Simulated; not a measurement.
# Magnetic state of NaNiO2 from several starts, part 2 of 2

Aim: find out whether NaNiO2 carries moments, and which collinear order costs least.

Plane-wave spin-polarised DFT; first run at PBEsol with U = 6 eV on Ni d; each input names its own settings.

So far, largest site moment (μB): step 2 (order 1, typed as ferro +) 1.14; step 3 (run 2 (antiferro q=(0,1/2,0) +−)) 1.09; step 4 (run 3 (antiferro q=(0,0,1/2) +−)) 1.13.

### Step 5. Start 4: antiferro q=(1/2,1/2,0) +−

Level of this step: PBEsol with U = 6 eV on Ni d; plane-wave spin-polarised DFT, collinear, default PAW files, self-consistent single point.

The shells start from the occupation matrices of the lowest run so far, in the hope that the orders share one orbital state.

The cell is doubled to 8 atoms to hold this order.

This run holds the same structure in another cell (a 3.024 → 6.049 Å, b 3.024 → 5.330 Å, c 11.180 → 5.590 Å, α 108.0 → 110.5°, γ 56.4 → 28.2°).

File input.yaml:

```yaml
crystal:
  lattice:
    - [5.33, -2.86, 0.0]
    - [5.33, 0.0, 0.0]
    - [-1.9576592612, 0.0, 5.2359975379]
  atoms:
    - { symbol: Na, position: [0.0, 0.5, 0.5] }
    - { symbol: Na, position: [0.5, 0.5, 0.5] }
    - { symbol: Ni, position: [0.0, 0.0, 0.0], spin: 2.0 }
    - { symbol: Ni, position: [0.5, 0.0, 0.0], spin: -2.0 }
    - { symbol: O, position: [0.0, 0.278, 0.795] }
    - { symbol: O, position: [0.5, 0.278, 0.795] }
    - { symbol: O, position: [0.0, 0.722, 0.205] }
    - { symbol: O, position: [0.5, 0.722, 0.205] }
magnetization:
  spin_polarized: true
kpoints:
  mp_grid: { grid: [6, 12, 6] }
hamiltonian:
  xc: pbesol
  hubbard:
    occupation_matrices:
      a1_more:
        matrix:
          - [0.9975, -0.0012, 0.0, -0.0002, 0.0]
          - [-0.0012, 0.9921, 0.0, -0.0038, 0.0]
          - [0.0, 0.0, 0.8166, 0.0, 0.1186]
          - [-0.0002, -0.0038, 0.0, 0.9944, 0.0]
          - [0.0, 0.0, 0.1186, 0.0, 0.9199]
      a1_less:
        matrix:
          - [0.9948, 0.0312, 0.0, 0.0251, 0.0]
          - [0.0312, 0.5231, 0.0, -0.3784, 0.0]
          - [0.0, 0.0, 0.5766, 0.0, 0.3027]
          - [0.0251, -0.3784, 0.0, 0.6952, 0.0]
          - [0.0, 0.0, 0.3027, 0.0, 0.7791]
    sites:
      - { site: 2, l: d, u_eff: 6.0, starting_ns: [{ spin: up, occupation_matrix: a1_more }, { spin: down, occupation_matrix: a1_less }] }
      - { site: 3, l: d, u_eff: 6.0, starting_ns: [{ spin: up, occupation_matrix: a1_less }, { spin: down, occupation_matrix: a1_more }] }
    projectors: ortho-atomic
scf:
  occupations: { method: fermi_dirac, width: 0.05 }
  lower_state_search: "off"
checkpoint:
  write: ground.run
  compress: false
  write_wavefunctions: false
  write_every: 100000
```

Started as:

```
dft run input.yaml --threads 4 --pin off --max-ram 8192MiB --backend cpu --events-out ev --progress --plain --runs-dir out
```

Numbers of over 12 decimals in the logs are rounded to 6 here.

The program printed:

```text
[...]
Free energy (F): -16799.481729 eV
[...]
Internal energy: -16799.478951 eV  (E = F + TS)
E sigma→0 (E₀):  -16799.480340 eV
Entropy (-TS):   -0.002778 eV (-0.347 meV/atom)
Fermi energy:    8.763391 eV
[...]
--- Specified on-site occupations, and those of the state reported ---
  electrons in the specified blocks: 16.5786 specified, 16.5793 found
[...]
Occupation matrices written to <dir>
[key lines of the parts left out:]
SCF converged after 19 iterations
Magnetization: 0.0000 μB (39.0000 up, 39.0000 down)
```

The job ended after 16 s (4 threads of Intel Xeon at 2.70GHz, shared host; peak memory 1 GiB; 58 s of CPU time).

The run ends antiferromagnetic, with moments up to 1.14 μB, 0.460 meV an atom below the first run in free energy.

### Step 6. Order 5, typed as antiferro q=(1/2,1/2,1/2) +−

The shells start from the occupation matrices of the lowest run so far, in the hope that the orders share one orbital state.

The cell is doubled to 8 atoms to hold this order.

This run holds the same structure in another cell (c 5.590 → 5.474 Å, α 110.5 → 82.6°, β 108.0 → 76.3°).

File input.yaml:

```yaml
crystal:
  lattice:
    - [5.33, -2.86, 0.0]
    - [5.33, 0.0, 0.0]
    - [0.7073407388, -1.43, 5.2359975379]
  atoms:
    - { symbol: Na, position: [0.75, 0.5, 0.5] }
    - { symbol: Na, position: [0.25, 0.5, 0.5] }
    - { symbol: Ni, position: [0.0, 0.0, 0.0], spin: 2.0 }
    - { symbol: Ni, position: [0.5, 0.0, 0.0], spin: -2.0 }
    - { symbol: O, position: [0.6025, 0.278, 0.795] }
    - { symbol: O, position: [0.1025, 0.278, 0.795] }
    - { symbol: O, position: [0.8975, 0.722, 0.205] }
    - { symbol: O, position: [0.3975, 0.722, 0.205] }
magnetization:
  spin_polarized: true
kpoints:
  mp_grid: { grid: [11, 11, 11] }
hamiltonian:
  xc: pbesol
  hubbard:
    occupation_matrices:
      a1_more:
        matrix:
          - [0.9979, -0.0006, 0.0, -0.0004, 0.0]
          - [-0.0006, 0.9951, 0.0, -0.002, 0.0]
          - [0.0, 0.0, 0.8197, 0.0, 0.1267]
          - [-0.0004, -0.002, 0.0, 0.9966, 0.0]
          - [0.0, 0.0, 0.1267, 0.0, 0.908]
      a1_less:
        matrix:
          - [0.9932, 0.0343, 0.0, 0.0289, 0.0]
          - [0.0343, 0.5315, 0.0, -0.3757, 0.0]
          - [0.0, 0.0, 0.5623, 0.0, 0.2981]
          - [0.0289, -0.3757, 0.0, 0.6933, 0.0]
          - [0.0, 0.0, 0.2981, 0.0, 0.7913]
    sites:
      - { site: 2, l: d, u_eff: 6.0, starting_ns: [{ spin: up, occupation_matrix: a1_more }, { spin: down, occupation_matrix: a1_less }] }
      - { site: 3, l: d, u_eff: 6.0, starting_ns: [{ spin: up, occupation_matrix: a1_less }, { spin: down, occupation_matrix: a1_more }] }
    projectors: ortho-atomic
scf:
  occupations: { method: fermi_dirac, width: 0.05 }
  lower_state_search: "off"
checkpoint:
  write: ground.run
  compress: false
  write_wavefunctions: false
  write_every: 100000
```

The program printed:

```text
[...]
Crystal: 8 atoms, lattice volume = 79.816 Å³
Basis set: ecut = 420 eV, 1547 PW (Γ), FFT grids on a1−a2, a2, a3
Bands: 50, of which v1, the nominal top of the filled ones, is band 39 counted from 1 (38 counted from 0)
Symmetry: 4 space group operations
[...]
k-points: 366 of 1331
[...]
Starting moments: Σ|m| = 4 μB on 2 of 8 sites
[...]
Free energy (F): -16799.477746 eV
[...]
Internal energy: -16799.475083 eV  (E = F + TS)
E sigma→0 (E₀):  -16799.476414 eV
Entropy (-TS):   -0.002663 eV (-0.333 meV/atom)
Fermi energy:    8.775378 eV
[...]
--- Specified on-site occupations, and those of the state reported ---
  electrons in the specified blocks: 16.5778 specified, 16.5793 found
[...]
Occupation matrices written to <dir>
[key lines of the parts left out:]
SCF converged after 16 iterations
Magnetization: 0.0000 μB (39.0000 up, 39.0000 down)
```

The job ended after 36 s (4 threads; peak memory 2.1 GiB).

The run ends antiferromagnetic, with moments up to 1.13 μB.

### Step 7. Run 6 (antiferro q=(0,1/2,1/2) +−)

The shells start from the occupation matrices of the lowest run so far, in the hope that the orders share one orbital state.

This order needs a doubled cell of 8 atoms.

This run holds the same structure in another cell (a 6.049 → 3.024 Å, b 5.330 → 6.049 Å, α 82.6 → 76.3°, β 76.3 → 90.6°, γ 28.2 → 56.4°).

input.yaml, the sections that differ from step 6:

```yaml
crystal:
  lattice:
    - [2.665, -1.43, 0.0]
    - [5.33, 2.86, 0.0]
    - [0.7073407388, 1.43, 5.2359975379]
  atoms:
    - { symbol: Na, position: [0.5, 0.0, 0.5] }
    - { symbol: Na, position: [0.5, 0.5, 0.5] }
    - { symbol: Ni, position: [0.0, 0.0, 0.0], spin: 2.0 }
    - { symbol: Ni, position: [0.0, 0.5, 0.0], spin: -2.0 }
    - { symbol: O, position: [0.278, 0.7415, 0.795] }
    - { symbol: O, position: [0.278, 0.2415, 0.795] }
    - { symbol: O, position: [0.722, 0.2585, 0.205] }
    - { symbol: O, position: [0.722, 0.7585, 0.205] }
kpoints:
  mp_grid: { grid: [11, 6, 5] }
# magnetization, hamiltonian, scf, checkpoint: as in step 6
```

The program printed:

```text
[...]
Crystal: 8 atoms, lattice volume = 79.816 Å³
Basis set: ecut = 420 eV, 1557 PW (Γ)
Bands: 50, of which v1, the nominal top of the filled ones, is band 39 counted from 1 (38 counted from 0)
Symmetry: 2 space group operations
[...]
k-points: 166 of 330
[...]
Starting moments: Σ|m| = 4 μB on 2 of 8 sites
[...]
Free energy (F): -16799.461055 eV
[...]
Internal energy: -16799.456529 eV  (E = F + TS)
E sigma→0 (E₀):  -16799.458792 eV
Entropy (-TS):   -0.004526 eV (-0.566 meV/atom)
Fermi energy:    8.798493 eV
[...]
--- Specified on-site occupations, and those of the state reported ---
  electrons in the specified blocks: 16.5778 specified, 16.5855 found
[...]
Occupation matrices written to <dir>
[key lines of the parts left out:]
SCF converged after 20 iterations
Magnetization: 0.0000 μB (39.0000 up, 39.0000 down)
```

Wall time 39 s (4 threads); peak memory 1.3 GiB.

The run ends antiferromagnetic, with moments up to 1.10 μB, 2.12 meV an atom above the first run in free energy.

### Step 8. Run 7 (ferro +)

The same order again, its shells started from the orbital state of the lowest run.

File input.yaml:

```yaml
crystal:
  lattice:
    - [2.665, -1.43, 0.0]
    - [2.665, 1.43, 0.0]
    - [-1.9576592612, 0.0, 5.2359975379]
  atoms:
    - { symbol: Na, position: [0.5, 0.5, 0.5] }
    - { symbol: Ni, position: [0.0, 0.0, 0.0], spin: 2.0 }
    - { symbol: O, position: [0.278, 0.278, 0.795] }
    - { symbol: O, position: [0.722, 0.722, 0.205] }
magnetization:
  spin_polarized: true
kpoints:
  mp_grid: { grid: [12, 12, 6] }
hamiltonian:
  xc: pbesol
  hubbard:
    occupation_matrices:
      a1_more:
        matrix:
          - [0.9979, -0.0006, 0.0, -0.0004, 0.0]
          - [-0.0006, 0.9951, 0.0, -0.002, 0.0]
          - [0.0, 0.0, 0.8197, 0.0, 0.1267]
          - [-0.0004, -0.002, 0.0, 0.9966, 0.0]
          - [0.0, 0.0, 0.1267, 0.0, 0.908]
      a1_less:
        matrix:
          - [0.9932, 0.0343, 0.0, 0.0289, 0.0]
          - [0.0343, 0.5315, 0.0, -0.3757, 0.0]
          - [0.0, 0.0, 0.5623, 0.0, 0.2981]
          - [0.0289, -0.3757, 0.0, 0.6933, 0.0]
          - [0.0, 0.0, 0.2981, 0.0, 0.7913]
    sites:
      - { site: 1, l: d, u_eff: 6.0, starting_ns: [{ spin: up, occupation_matrix: a1_more }, { spin: down, occupation_matrix: a1_less }] }
    projectors: ortho-atomic
scf:
  occupations: { method: fermi_dirac, width: 0.05 }
  lower_state_search: "off"
checkpoint:
  write: ground.run
  compress: false
  write_wavefunctions: false
  write_every: 100000
```

The program printed:

```text
[...]
Crystal: 4 atoms, lattice volume = 39.908 Å³
Basis set: ecut = 420 eV, 775 PW (Γ)
Bands: 25, of which v1, the nominal top of the filled ones, is band 20 counted from 1 (19 counted from 0)
Symmetry: 4 space group operations
[...]
k-points: 242 of 864
[...]
Starting moments: Σ|m| = 2 μB on 1 of 4 sites
[...]
Free energy (F): -8399.739027 eV
[...]
Internal energy: -8399.735416 eV  (E = F + TS)
E sigma→0 (E₀):  -8399.737221 eV
Entropy (-TS):   -0.003611 eV (-0.903 meV/atom)
Fermi energy:    8.827406 eV
[...]
--- Specified on-site occupations, and those of the state reported ---
  electrons in the specified blocks: 8.2889 specified, 8.2898 found
[...]
Occupation matrices written to <dir>
[key lines of the parts left out:]
SCF converged after 18 iterations
Magnetization: 1.0000 μB (20.0000 up, 19.0000 down)
```

It took 13 s on 4 threads; peak memory 0.69 GiB; 46 s of CPU time.

The run ends ferromagnetic, with moments up to 1.14 μB.

It ends on the same state as the earlier run of this order.

### Step 9. Order 8, typed as antiferro q=(0,0,1/2) +−

The same order again, its shells started from the orbital state of the lowest run.

input.yaml: that of step 8 with these lines changed.

```diff
@@ -4,8 +4,12 @@
     - [2.665, 1.43, 0.0]
-    - [-1.9576592612, 0.0, 5.2359975379]
+    - [-3.9153185224, 0.0, 10.4719950758]
   atoms:
-    - { symbol: Na, position: [0.5, 0.5, 0.5] }
+    - { symbol: Na, position: [0.5, 0.5, 0.25] }
+    - { symbol: Na, position: [0.5, 0.5, 0.75] }
     - { symbol: Ni, position: [0.0, 0.0, 0.0], spin: 2.0 }
-    - { symbol: O, position: [0.278, 0.278, 0.795] }
-    - { symbol: O, position: [0.722, 0.722, 0.205] }
+    - { symbol: Ni, position: [0.0, 0.0, 0.5], spin: -2.0 }
+    - { symbol: O, position: [0.278, 0.278, 0.3975] }
+    - { symbol: O, position: [0.278, 0.278, 0.8975] }
+    - { symbol: O, position: [0.722, 0.722, 0.1025] }
+    - { symbol: O, position: [0.722, 0.722, 0.6025] }
 magnetization:
@@ -13,3 +17,3 @@
 kpoints:
-  mp_grid: { grid: [12, 12, 6] }
+  mp_grid: { grid: [12, 12, 3] }
 hamiltonian:
@@ -33,3 +37,4 @@
     sites:
-      - { site: 1, l: d, u_eff: 6.0, starting_ns: [{ spin: up, occupation_matrix: a1_more }, { spin: down, occupation_matrix: a1_less }] }
+      - { site: 2, l: d, u_eff: 6.0, starting_ns: [{ spin: up, occupation_matrix: a1_more }, { spin: down, occupation_matrix: a1_less }] }
+      - { site: 3, l: d, u_eff: 6.0, starting_ns: [{ spin: up, occupation_matrix: a1_less }, { spin: down, occupation_matrix: a1_more }] }
     projectors: ortho-atomic
```

The program printed:

```text
[...]
Crystal: 8 atoms, lattice volume = 79.816 Å³
Basis set: ecut = 420 eV, 1543 PW (Γ)
Bands: 50, of which v1, the nominal top of the filled ones, is band 39 counted from 1 (38 counted from 0)
Symmetry: 4 space group operations
[...]
k-points: 121 of 432
[...]
Starting moments: Σ|m| = 4 μB on 2 of 8 sites
[...]
Free energy (F): -16799.472292 eV
[...]
Internal energy: -16799.465967 eV  (E = F + TS)
E sigma→0 (E₀):  -16799.469129 eV
Entropy (-TS):   -0.006325 eV (-0.791 meV/atom)
Fermi energy:    8.854837 eV
[...]
--- Specified on-site occupations, and those of the state reported ---
  electrons in the specified blocks: 16.5778 specified, 16.5804 found
[...]
Occupation matrices written to <dir>
[key lines of the parts left out:]
SCF converged after 20 iterations
Magnetization: 0.0000 μB (39.0000 up, 39.0000 down)
```

It took 27 s on 4 threads; peak memory 1.1 GiB; 100 s of CPU time.

The run ends antiferromagnetic, with moments up to 1.13 μB, 0.720 meV an atom above the first run in free energy.

It ends on the same state as the earlier run of this order.

### Step 10. Run 9 (antiferro q=(0,1/2,0) +−)

An open shell under U can end in several orbital states, so this order is run again from the occupation matrices of the lowest run so far.

input.yaml, the sections that differ from step 9:

```yaml
crystal:
  lattice:
    - [2.665, -1.43, 0.0]
    - [5.33, 2.86, 0.0]
    - [-1.9576592612, 0.0, 5.2359975379]
  atoms:
    - { symbol: Na, position: [0.5, 0.25, 0.5] }
    - { symbol: Na, position: [0.5, 0.75, 0.5] }
    - { symbol: Ni, position: [0.0, 0.0, 0.0], spin: 2.0 }
    - { symbol: Ni, position: [0.0, 0.5, 0.0], spin: -2.0 }
    - { symbol: O, position: [0.278, 0.139, 0.795] }
    - { symbol: O, position: [0.278, 0.639, 0.795] }
    - { symbol: O, position: [0.722, 0.361, 0.205] }
    - { symbol: O, position: [0.722, 0.861, 0.205] }
kpoints:
  mp_grid: { grid: [12, 6, 6] }
# magnetization, hamiltonian, scf, checkpoint: as in step 9
```

The program printed:

```text
[...]
Crystal: 8 atoms, lattice volume = 79.816 Å³
Basis set: ecut = 420 eV, 1561 PW (Γ)
Bands: 50, of which v1, the nominal top of the filled ones, is band 39 counted from 1 (38 counted from 0)
Symmetry: 2 space group operations
[...]
k-points: 220 of 432
[...]
Starting moments: Σ|m| = 4 μB on 2 of 8 sites
[...]
Free energy (F): -16799.456861 eV
[...]
Internal energy: -16799.452727 eV  (E = F + TS)
E sigma→0 (E₀):  -16799.454794 eV
Entropy (-TS):   -0.004134 eV (-0.517 meV/atom)
Fermi energy:    8.813541 eV
[...]
--- Specified on-site occupations, and those of the state reported ---
  electrons in the specified blocks: 16.5778 specified, 16.5860 found
[...]
Occupation matrices written to <dir>
[key lines of the parts left out:]
SCF converged after 20 iterations
Magnetization: 0.0000 μB (39.0000 up, 39.0000 down)
```

Run time: 51 s. Hardware: 4 threads; peak memory 1.6 GiB.

The run ends antiferromagnetic, with moments up to 1.09 μB, 2.65 meV an atom above the first run in free energy.

It ends on the same state as the earlier run of this order.

### Step 11. Ranking

Lowest of the starts tried; no proof of the ground state. Ranking, by row:

```tsv
typed order	final state	order kept	energy over the lowest (meV an atom)	energy (meV a magnetic atom)	largest moment (μB)	net moment (μB a cell)	atoms
antiferro q=(1/2,1/2,0) +-	antiferromagnetic	yes	0	0	1.136	0	8
ferro +	ferromagnetic	yes	0.46	1.838	1.139	1	4
antiferro q=(1/2,1/2,1/2) +-	antiferromagnetic	yes	0.498	1.992	1.132	0	8
antiferro q=(0,0,1/2) +-	antiferromagnetic	yes	1.18	4.719	1.13	0	8
antiferro q=(0,1/2,1/2) +-	antiferromagnetic	yes	2.584	10.34	1.101	0	8
antiferro q=(0,1/2,0) +-	antiferromagnetic	yes	3.109	12.43	1.095	0	8
```

### Step 12. Against a Heisenberg model

Couplings from a run on the lowest state (constrained moments), for some of the shells:

```tsv
pair	distance (Å)	mean J (meV)	range within the shell (meV)
Ni–Ni	2.86	2.42	0
Ni–Ni	3.02	-0.518	0
Ni–Ni	5.05	0.0207	0
Ni–Ni	5.33	-0.0754	0
Ni–Ni	5.47	0.0260	0
Ni–Ni	5.59	-0.0047	0
Ni–Ni	5.72	0.0230	0
Ni–Ni	6.05	0.921	0
```

With E = −Σ J e·e over ordered pairs, summed pair by pair out to 11.54 Å, the orders cost (meV a magnetic atom):

```tsv
typed order	self-consistent	from the couplings
antiferro q=(1/2,1/2,0) +-	0.0	0.0
ferro +	1.8	3.8
antiferro q=(1/2,1/2,1/2) +-	2.0	2.0
antiferro q=(0,0,1/2) +-	4.7	5.6
antiferro q=(0,1/2,1/2) +-	10.3	11.3
antiferro q=(0,1/2,0) +-	12.4	13.0
```

### Step 13. Results

- lowest state found: antiferromagnetic (typed antiferro q=(1/2,1/2,0) +−)
- largest site moment in that state: 1.14 μB
- net moment a cell in that state: 0 μB
- next state: ferromagnetic, 1.84 meV a magnetic atom higher

In words: Of the runs that finished, the antiferromagnetic state from the start «antiferro q=(1/2,1/2,0) +−» lies lowest, with moments up to 1.14 μB, 1.8 meV a magnetic atom below the next, a ferromagnetic state. The two lowest states lie so close that the mesh, the functional or spin–orbit coupling could swap them. The moments on Ni change by no more than 4 % between the orders, so they keep their size. The couplings rank the orders otherwise than the self-consistent runs; why was not tested. These are free energies at a smearing of 0.05 eV.

What this leaves open: The k meshes of the cells are not all equivalent, which blurs small differences. Only free energies at a smearing of 0.05 eV are compared; with states at the Fermi level the differences shift at zero width. Only the starts of this study were tried, which is no proof of the ground state: further patterns and wavevectors are not in the ranking. Computed site moments are spin alone, inside a sphere; measured ones hold the orbital part as well. The cell is a database entry; whether it is the phase that this substance takes at low temperature was not checked, so the results belong to this structure alone. The program's own search for lower states was off in the run that this rests on.

Computed beside measured:

| quantity | measured | PBEsol with U = 6 eV on Ni d |
| --- | --- | --- |
| moment (Ni) (μB) | 1 | 1.14 (+13.6 %) |

Measured values from arxiv:cond-mat/0409727 (2004).

How well it matches: The moment is off by +13.6 %. No cell relaxation is part of this session.

[Logs and program files are shortened in this print: banners, set-up blocks, solver, clock and traceback lines can be left out without a mark of their own.]

[Logs are printed without paths, hosts, clocks, repeated set-up lines and the standing remarks that a program may print on its own settings, such as how far it seeks lower states.]

[Hosts, paths, dates, database ids (printed as entryN), source tags and the programs' standing remarks are cut or masked in the printed files.]

[Where a cell is said to come from a database of computed structures, the database is the Materials Project.]
